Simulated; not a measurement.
# Band gap of BAs (F-43m) from density functionals to GW

What gap does each level of theory give for BAs (F-43m), and in what time?

Method: density functionals, hybrids and G0W0, plane waves, PAW.

**What was measured.**

- Gap 2.02 eV: indirect gap from square root of absorption coefficient, average of three samples; transmission and reflection spectroscopy; 300 K; bulk crystal (CVT-grown platelets about 10 um thick) (“Optical properties of cubic boron arsenide”, 2019, arxiv:1911.04914).

- Gap 4.12 eV: direct gap from square of absorption coefficient, average of two samples; spectroscopic ellipsometry; 300 K; bulk crystal (CVT-grown opaque bulk crystals) (“Optical properties of cubic boron arsenide”, 2019, arxiv:1911.04914).

- Gap 1.82 eV: indirect gap from Tauc plot of optical absorption; UV-visible absorption, indirect Tauc plot; 300 K; bulk crystal (three thin as-grown single crystals with the same absorption edge) (“Photoluminescence mapping and time-domain thermo-photoluminescence for rapid imaging and measurement of thermal conductivity of boron arsenide”, 2019, arxiv:1910.07149).

Most raw output is cut from this account.

In doubt: masses and optical values from hybrid runs of this build are listed as unsure (step 10), which bears on the screening that GW takes from such a start.

## (1) The starting structure

Symmetry: F-43m, No. 216, cubic system. The conventional cell has a = 4.777 Å, b = 4.777 Å, c = 4.777 Å, α = 90.00°, β = 90.00°, γ = 90.00°. Nearest to B lie 4 As at 2.07 Å. Nearest to As lie 4 B at 2.07 Å. Farther neighbours are not listed.

As a file:

```cif
data_structure
_symmetry_space_group_name_H-M 'P 1'
_symmetry_Int_Tables_number 1
_cell_length_a 3.3778
_cell_length_b 3.3778
_cell_length_c 3.3778
_cell_angle_alpha 60.000
_cell_angle_beta 60.000
_cell_angle_gamma 60.000
_cell_volume 27.25
loop_
_atom_site_label
_atom_site_type_symbol
_atom_site_fract_x
_atom_site_fract_y
_atom_site_fract_z
_atom_site_occupancy
B1 B 0.00000 0.00000 0.00000 1
As2 As 0.25000 0.25000 0.25000 1
```

The cell and positions come from the Crystallography Open Database and are kept as given unless a step says otherwise. The default PAW set here is soft_2. Its files were made with PBE.

## (2) LDA on the 8×8×8 mesh

This step: DFT, LDA, plane waves, PAW.

The input, input.yaml:

```yaml
crystal:
  lattice:
    - [0.0, 2.3885, 2.3885]
    - [2.3885, 0.0, 2.3885]
    - [2.3885, 2.3885, 0.0]
  atoms:
    - { symbol: B, position: [0.0, 0.0, 0.0] }
    - { symbol: As, position: [0.25, 0.25, 0.25] }
kpoints:
  mp_grid: { grid: [8, 8, 8] }
  band_path:
    path:
      - [0.0, 0.0, 0.0]
      - [-0.5, -0.5, 0.0]
      - [-0.375, -0.375, 0.25]
      - [-0.375, 0.0, 0.375]
      - [0.0, 0.0, 0.5]
      - [-0.5, -0.25, 0.25]
      - [-0.4, -0.4, 0.0]
    npoints: 1
hamiltonian:
  xc: lda
scf:
  occupations: { method: fixed }
  n_extra_bands: 4
output:
  eigenvalues: true
```

The run is started by

```bash
> dft run input.yaml --threads 3 --pin off --max-ram 92160MiB --backend cuda --events-out ev --progress --plain --runs-dir out --devices 1 --max-vram 13GiB  # rebuilt from the run's record
```

Wall time 6.1 s (1 × NVIDIA H100 80GB HBM3 (shared by 6 runs) with 3 threads of AMD EPYC 7R13 (Zen 3), shared host); peak memory 0.86 GiB; 2.9 s of CPU time.

This step gave:

| Quantity | Value |
| --- | --- |
| gap | 1.129 eV |
| valence top at | Γ |
| conduction bottom at | k = (-0.400, -0.400, 0.000) |
| least direct gap | 3.253 eV |

Over mesh and listed points the gap is 1.129 eV, from k = Γ to k = (-0.400, -0.400, 0.000). The least direct gap found is 3.253 eV, at k = Γ. On the 8×8×8 mesh alone the same run gives 1.144 eV, so that mesh misses an edge of LDA: 1.144 − 1.129 = +0.015 eV.

## (3) PBE on the 8×8×8 mesh

Levels along a band path and on the mesh show where this functional puts the band edges.

This step: DFT, PBE, plane waves, PAW.

The input, input.yaml:

```yaml
crystal:
  lattice:
    - [0.0, 2.3885, 2.3885]
    - [2.3885, 0.0, 2.3885]
    - [2.3885, 2.3885, 0.0]
  atoms:
    - { symbol: B, position: [0.0, 0.0, 0.0] }
    - { symbol: As, position: [0.25, 0.25, 0.25] }
kpoints:
  mp_grid: { grid: [8, 8, 8] }
  band_path:
    path:
      - [[0.0, 0.0, 0.0], [-0.5, -0.5, 0.0], [-0.375, -0.375, 0.25]]
      - [[-0.375, 0.0, 0.375], [0.0, 0.0, 0.0], [0.0, 0.0, 0.5], [-0.5, -0.25, 0.25], [-0.5, -0.5, 0.0]]
    npoints: 10
hamiltonian:
  xc: pbe
scf:
  occupations: { method: fermi_dirac, width: 0.02 }
  n_extra_bands: 4
output:
  eigenvalues: true
  write_density: true
  write_potential: true
  elf: true
  volumetric_format: npy
```

The job ended after 2.1 s (1 × NVIDIA H100 80GB HBM3 (shared by 6 runs) with 3 threads; peak memory 0.9 GiB; 2.3 s of CPU time).

This step gave:

```yaml
filled_bands: 9
gap: 1.184 eV
valence_top_at: Γ
conduction_bottom_at: k = (-0.400, -0.400, 0.000)
least_direct_gap: 3.281 eV
```

Over mesh and path the gap is 1.184 eV, from k = Γ to k = (-0.400, -0.400, 0.000). The least direct gap found is 3.281 eV, at k = Γ. On the 8×8×8 mesh alone the same run gives 1.197 eV, so that mesh misses an edge of PBE: 1.197 − 1.184 = +0.013 eV. PBE against LDA: 1.184 − 1.129 = +0.055 eV, with the same mesh, files and cutoff, and both edges at the same k points.

## (4) PBE+SOC on the 8×8×8 mesh

This run has two-component orbitals with spin-orbit coupling.

This step: DFT, PBE with spin-orbit coupling, plane waves, PAW.

input.yaml, the sections that differ from step 3:

```yaml
kpoints:
  mp_grid: { grid: [8, 8, 8] }
  band_path:
    path:
      - [0.0, 0.0, 0.0]
      - [-0.5, -0.5, 0.0]
      - [-0.375, -0.375, 0.25]
      - [-0.375, 0.0, 0.375]
      - [0.0, 0.0, 0.5]
      - [-0.5, -0.25, 0.25]
      - [-0.4, -0.4, 0.0]
    npoints: 1
scf:
  occupations: { method: fermi_dirac, width: 0.02 }
  n_extra_bands: 8
magnetization:
  noncollinear: true
  spin_orbit: true
output:
  eigenvalues: true
# crystal, hamiltonian: as in step 3
```

The job ended after 2.5 s (1 × NVIDIA H100 80GB HBM3 (shared by 6 runs) with 3 threads; peak memory 0.9 GiB; 4 s of CPU time).

This step gave:

- gap: 1.119 eV
- valence top at: Γ
- conduction bottom at: k = (-0.400, -0.400, 0.000)
- least direct gap: 3.075 eV

Over mesh and listed points the gap is 1.119 eV, from k = Γ to k = (-0.400, -0.400, 0.000). The least direct gap found is 3.075 eV, at k = Γ. On the 8×8×8 mesh alone the same run gives 1.133 eV, so that mesh misses an edge of PBE+SOC: 1.133 − 1.119 = +0.014 eV. PBE+SOC against PBE: 1.119 − 1.184 = −0.065 eV, with the same mesh, set of files (read in its fully relativistic form for the spin-orbit run) and cutoff, and both edges at the same k points. The spin-orbit run sees mesh and listed points alone, so its gap is an upper bound: the coupling can move an edge off these points, the more so as this crystal has no centre of inversion, and the change over the zone, its sign included where it is small, is not known.

## (5) r2SCAN on the 8×8×8 mesh

r2SCAN is a meta-GGA: it depends on the kinetic-energy density as well as on the density and its gradient.

This step: DFT, r2SCAN, plane waves, PAW.

input.yaml, as its differences from that of step 4:

```diff
@@ -21,9 +21,6 @@
 hamiltonian:
-  xc: pbe
+  xc: r2scan
 scf:
-  occupations: { method: fermi_dirac, width: 0.02 }
-  n_extra_bands: 8
-magnetization:
-  noncollinear: true
-  spin_orbit: true
+  occupations: { method: fixed }
+  n_extra_bands: 4
 output:
```

Run time: 4.6 s. Hardware: 1 × NVIDIA H100 80GB HBM3 (shared by 6 runs) with 3 threads; peak memory 0.9 GiB; 2.9 s of CPU time.

This step gave:

```
gap                  : 1.370 eV
valence top at       : Γ
conduction bottom at : k = (-0.400, -0.400, 0.000)
least direct gap     : 3.442 eV
```

Over mesh and listed points the gap is 1.370 eV, from k = Γ to k = (-0.400, -0.400, 0.000). The least direct gap found is 3.442 eV, at k = Γ. On the 8×8×8 mesh alone the same run gives 1.382 eV, so that mesh misses an edge of r2SCAN: 1.382 − 1.370 = +0.012 eV. r2SCAN against PBE: 1.370 − 1.184 = +0.186 eV. The runs also differ in plane-wave cutoff (420 eV and 500 eV), so how much of this comes from the functional alone is not known.

## (6) HSE06 on the 6×6×6 mesh

HSE06 mixes in a quarter of exact exchange at short range.

This step: DFT, HSE06, plane waves, PAW.

input.yaml, as its differences from that of step 5:

```diff
@@ -9,3 +9,3 @@
 kpoints:
-  mp_grid: { grid: [8, 8, 8] }
+  mp_grid: { grid: [6, 6, 6] }
   band_path:
@@ -21,3 +21,3 @@
 hamiltonian:
-  xc: r2scan
+  xc: hse06
 scf:
```

Run time: 7.3 s. Hardware: 1 × NVIDIA H100 80GB HBM3 (shared by 6 runs) with 3 threads; peak memory 1.1 GiB; 12 s of CPU time.

This step gave:

- gap: 1.829 eV
- valence top at: Γ
- conduction bottom at: k = (-0.400, -0.400, 0.000)
- least direct gap: 4.118 eV
- exact-exchange fraction: 0.25

Over mesh and listed points the gap is 1.829 eV, from k = Γ to k = (-0.400, -0.400, 0.000). The least direct gap found is 4.118 eV, at k = Γ. On the 6×6×6 mesh alone the same run gives 1.938 eV, so that mesh misses an edge of HSE06: 1.938 − 1.829 = +0.109 eV. HSE06 against PBE: 1.829 − 1.184 = +0.645 eV. The runs also differ in mesh (8×8×8 and 6×6×6), so how much of this comes from the functional alone is not known.

## (7) PBE0 on the 6×6×6 mesh

PBE0 mixes in a quarter of exact exchange at all distances.

This step: DFT, PBE0, plane waves, PAW.

input.yaml, as its differences from that of step 6:

```diff
@@ -21,3 +21,3 @@
 hamiltonian:
-  xc: hse06
+  xc: pbe0
 scf:
```

The job ended after 12 s (1 × NVIDIA H100 80GB HBM3 (shared by 6 runs) with 3 threads; peak memory 1.1 GiB; 12 s of CPU time).

Numbers from this step:

```
gap                     : 2.508 eV
valence top at          : Γ
conduction bottom at    : k = (-0.400, -0.400, 0.000)
least direct gap        : 4.792 eV
exact-exchange fraction : 0.25
```

Over mesh and listed points the gap is 2.508 eV, from k = Γ to k = (-0.400, -0.400, 0.000). The least direct gap found is 4.792 eV, at k = Γ. On the 6×6×6 mesh alone the same run gives 2.612 eV, so that mesh misses an edge of PBE0: 2.612 − 2.508 = +0.104 eV. PBE0 against HSE06: 2.508 − 1.829 = +0.679 eV, with the same mesh, files and cutoff, and both edges at the same k points.

## (8) DDH-PBE0 on the 6×6×6 mesh

The input asks for a share of exact exchange of one over the crystal's ε∞, which the program works out first.

This step: DFT, dielectric-dependent PBE0 (fraction 1/eps_inf of PBE), plane waves, PAW.

input.yaml, as its differences from that of step 7:

```diff
@@ -8,2 +8,3 @@
     - { symbol: As, position: [0.25, 0.25, 0.25] }
+  host: atoms
 kpoints:
@@ -21,3 +22,6 @@
 hamiltonian:
-  xc: pbe0
+  xc:
+    exchange: pbe
+    correlation: pbe
+    exx: { coeff: inverse_dielectric }
 scf:
```

Run time: 22 s. Hardware: 1 × NVIDIA H100 80GB HBM3 (shared by 6 runs) with 3 threads; peak memory 1.2 GiB; 26 s of CPU time.

Numbers from this step:

| Property | Result |
| --- | --- |
| gap | 1.714 eV |
| valence top at | Γ |
| conduction bottom at | k = (-0.400, -0.400, 0.000) |
| least direct gap | 3.886 eV |
| exact-exchange fraction | 0.1023 |

Over mesh and listed points the gap is 1.714 eV, from k = Γ to k = (-0.400, -0.400, 0.000). The least direct gap found is 3.886 eV, at k = Γ. On the 6×6×6 mesh alone the same run gives 1.814 eV, so that mesh misses an edge of DDH-PBE0: 1.814 − 1.714 = +0.100 eV. DDH-PBE0 against PBE0: 1.714 − 2.508 = −0.794 eV, with the same mesh, files and cutoff, and both edges at the same k points.

## (9) G0W0@PBE, 6×6×6 mesh, 175 empty bands, screening to 200 eV

G0W0 replaces the xc potential by a self-energy built once from the orbitals of the start. Levels are corrected in the window of bands that the input names, at points of the mesh.

This step: G0W0 on PBE, plane waves, PAW.

The input, input.yaml:

```yaml
crystal:
  lattice:
    - [0.0, 2.3885, 2.3885]
    - [2.3885, 0.0, 2.3885]
    - [2.3885, 2.3885, 0.0]
  atoms:
    - { symbol: B, position: [0.0, 0.0, 0.0] }
    - { symbol: As, position: [0.25, 0.25, 0.25] }
kpoints:
  mp_grid: { grid: [6, 6, 6] }
hamiltonian:
  xc: pbe
scf:
  occupations: { method: fixed }
gw:
  n_empty_bands: 175
  ecut_chi: 200.0
  qp_bands: [v2, c2]
  qp_kpoints: band_edges
  screening: { model: contour_deformation }
```

Run time: 6.3 s. Hardware: 1 × NVIDIA H100 80GB HBM3 (shared by 6 runs) with 3 threads; peak memory 1.1 GiB.

This step gave:

* bands summed: 184
* RPA ε∞ on this mesh (eigenvalues): 10.58, 10.58, 10.58
* plane waves in the screening matrix: 169
* G0W0 gap over the corrected points: 1.943 eV
* k of the valence top: 0, 0, 0
* k of the conduction bottom: 0, 0.3333, 0.3333
* starting gap on the mesh: 1.281 eV
* Z at the valence top: 0.7936
* Z at the conduction bottom: 0.8040
* least direct G0W0 gap over the corrected points: 4.112 eV

Over 7 of 16 irreducible mesh points the G0W0 gap is 1.943 eV, from k = Γ to k = (0.000, 0.333, 0.333). The PBE gap of this run on the mesh is 1.281 eV. The two states that bound the G0W0 gap lie that far apart at the start, so the correction of the gap is 1.943 − 1.281 = +0.662 eV.

## (10) G0W0@HSE06, 6×6×6 mesh, 81 empty bands, screening to 120 eV

This step: G0W0 on HSE06, plane waves, PAW.

input.yaml, as its differences from that of step 9:

```diff
@@ -11,3 +11,3 @@
 hamiltonian:
-  xc: pbe
+  xc: hse06
 scf:
@@ -15,4 +15,4 @@
 gw:
-  n_empty_bands: 175
-  ecut_chi: 200.0
+  n_empty_bands: 81
+  ecut_chi: 120
   qp_bands: [v2, c2]
```

Elapsed: 12 s, on 1 × NVIDIA H100 80GB HBM3 (shared by 6 runs) with 3 threads; peak memory 1.3 GiB; 19 s of CPU time.

This step gave:

```
bands summed                                    : 90
RPA ε∞ on this mesh (eigenvalues)               : 8.391, 8.391, 8.391
plane waves in the screening matrix             : 65
G0W0 gap over the corrected points              : 2.140 eV
k of the valence top                            : 0, 0, 0
k of the conduction bottom                      : 0, 0.3333, 0.3333
starting gap on the mesh                        : 1.938 eV
Z at the valence top                            : 0.8149
Z at the conduction bottom                      : 0.8236
least direct G0W0 gap over the corrected points : 4.406 eV
```

Over 7 of 16 irreducible mesh points the G0W0 gap is 2.140 eV, from k = Γ to k = (0.000, 0.333, 0.333). The HSE06 gap of this run on the mesh is 1.938 eV. The two states that bound the G0W0 gap lie that far apart at the start, so the correction of the gap is 2.140 − 1.938 = +0.202 eV. G0W0@HSE06 against G0W0@PBE with 90 bands (a further run, in the table below): 2.140 − 1.872 = +0.268 eV, with the same mesh, files and cutoffs, and both edges at the same k points.

## (11) G0W0@LDA, 6×6×6 mesh, 81 empty bands, screening to 120 eV

This step: G0W0 on LDA, plane waves, PAW.

input.yaml, as its differences from that of step 10:

```diff
@@ -11,3 +11,3 @@
 hamiltonian:
-  xc: hse06
+  xc: lda
 scf:
```

Elapsed: 10 s, on 1 × NVIDIA H100 80GB HBM3 (shared by 6 runs) with 3 threads; peak memory 1 GiB; 10 s of CPU time.

This step gave:

```yaml
bands_summed: 90
rpa_eps_infinity_on_this_mesh_eigenvalues: 10.76, 10.76, 10.76
plane_waves_in_the_screening_matrix: 65
g0w0_gap_over_the_corrected_points: 1.853 eV
k_of_the_valence_top: 0, 0, 0
k_of_the_conduction_bottom: 0, 0.3333, 0.3333
starting_gap_on_the_mesh: 1.228 eV
z_at_the_valence_top: 0.7934
z_at_the_conduction_bottom: 0.8034
least_direct_g0w0_gap_over_the_corrected_points: 4.066 eV
```

Over 7 of 16 irreducible mesh points the G0W0 gap is 1.853 eV, from k = Γ to k = (0.000, 0.333, 0.333). The LDA gap of this run on the mesh is 1.228 eV. The two states that bound the G0W0 gap lie that far apart at the start, so the correction of the gap is 1.853 − 1.228 = +0.625 eV. G0W0@LDA against G0W0@HSE06 with 90 bands: 1.853 − 2.140 = −0.287 eV, with the same mesh, files and cutoffs, and both edges at the same k points.

(Part 1 of 2 ends here.)

[Paths, hosts, dates, memory and timing lines, banners, echoed tables and standing remarks are left out of the program output.]

[Logs are printed without paths, hosts, clocks, repeated set-up lines and the standing remarks that a program may print on its own settings, such as how far it seeks lower states.]

[Runs of the session that timed out or met a known fault of the program may be left out.]

[Cells called generated may have been cut or substituted from an entry of the Crystallography Open Database or the Materials Project.]

[Hosts, paths, dates, database ids (printed as entryN), source tags and the programs' standing remarks are cut or masked in the printed files.]

[Where an RPA ε∞ is given, it is that of the G0W0 mesh and is not shown converged in it. Names of k-points follow the symmetry that the program found, which can be lower than the space group named. Band edges on a path are those of the sampled points; other points can move an edge, and change direct to indirect where valleys lie close.]

[Hybrid gaps are those of their k-mesh and are not shown converged in it.]
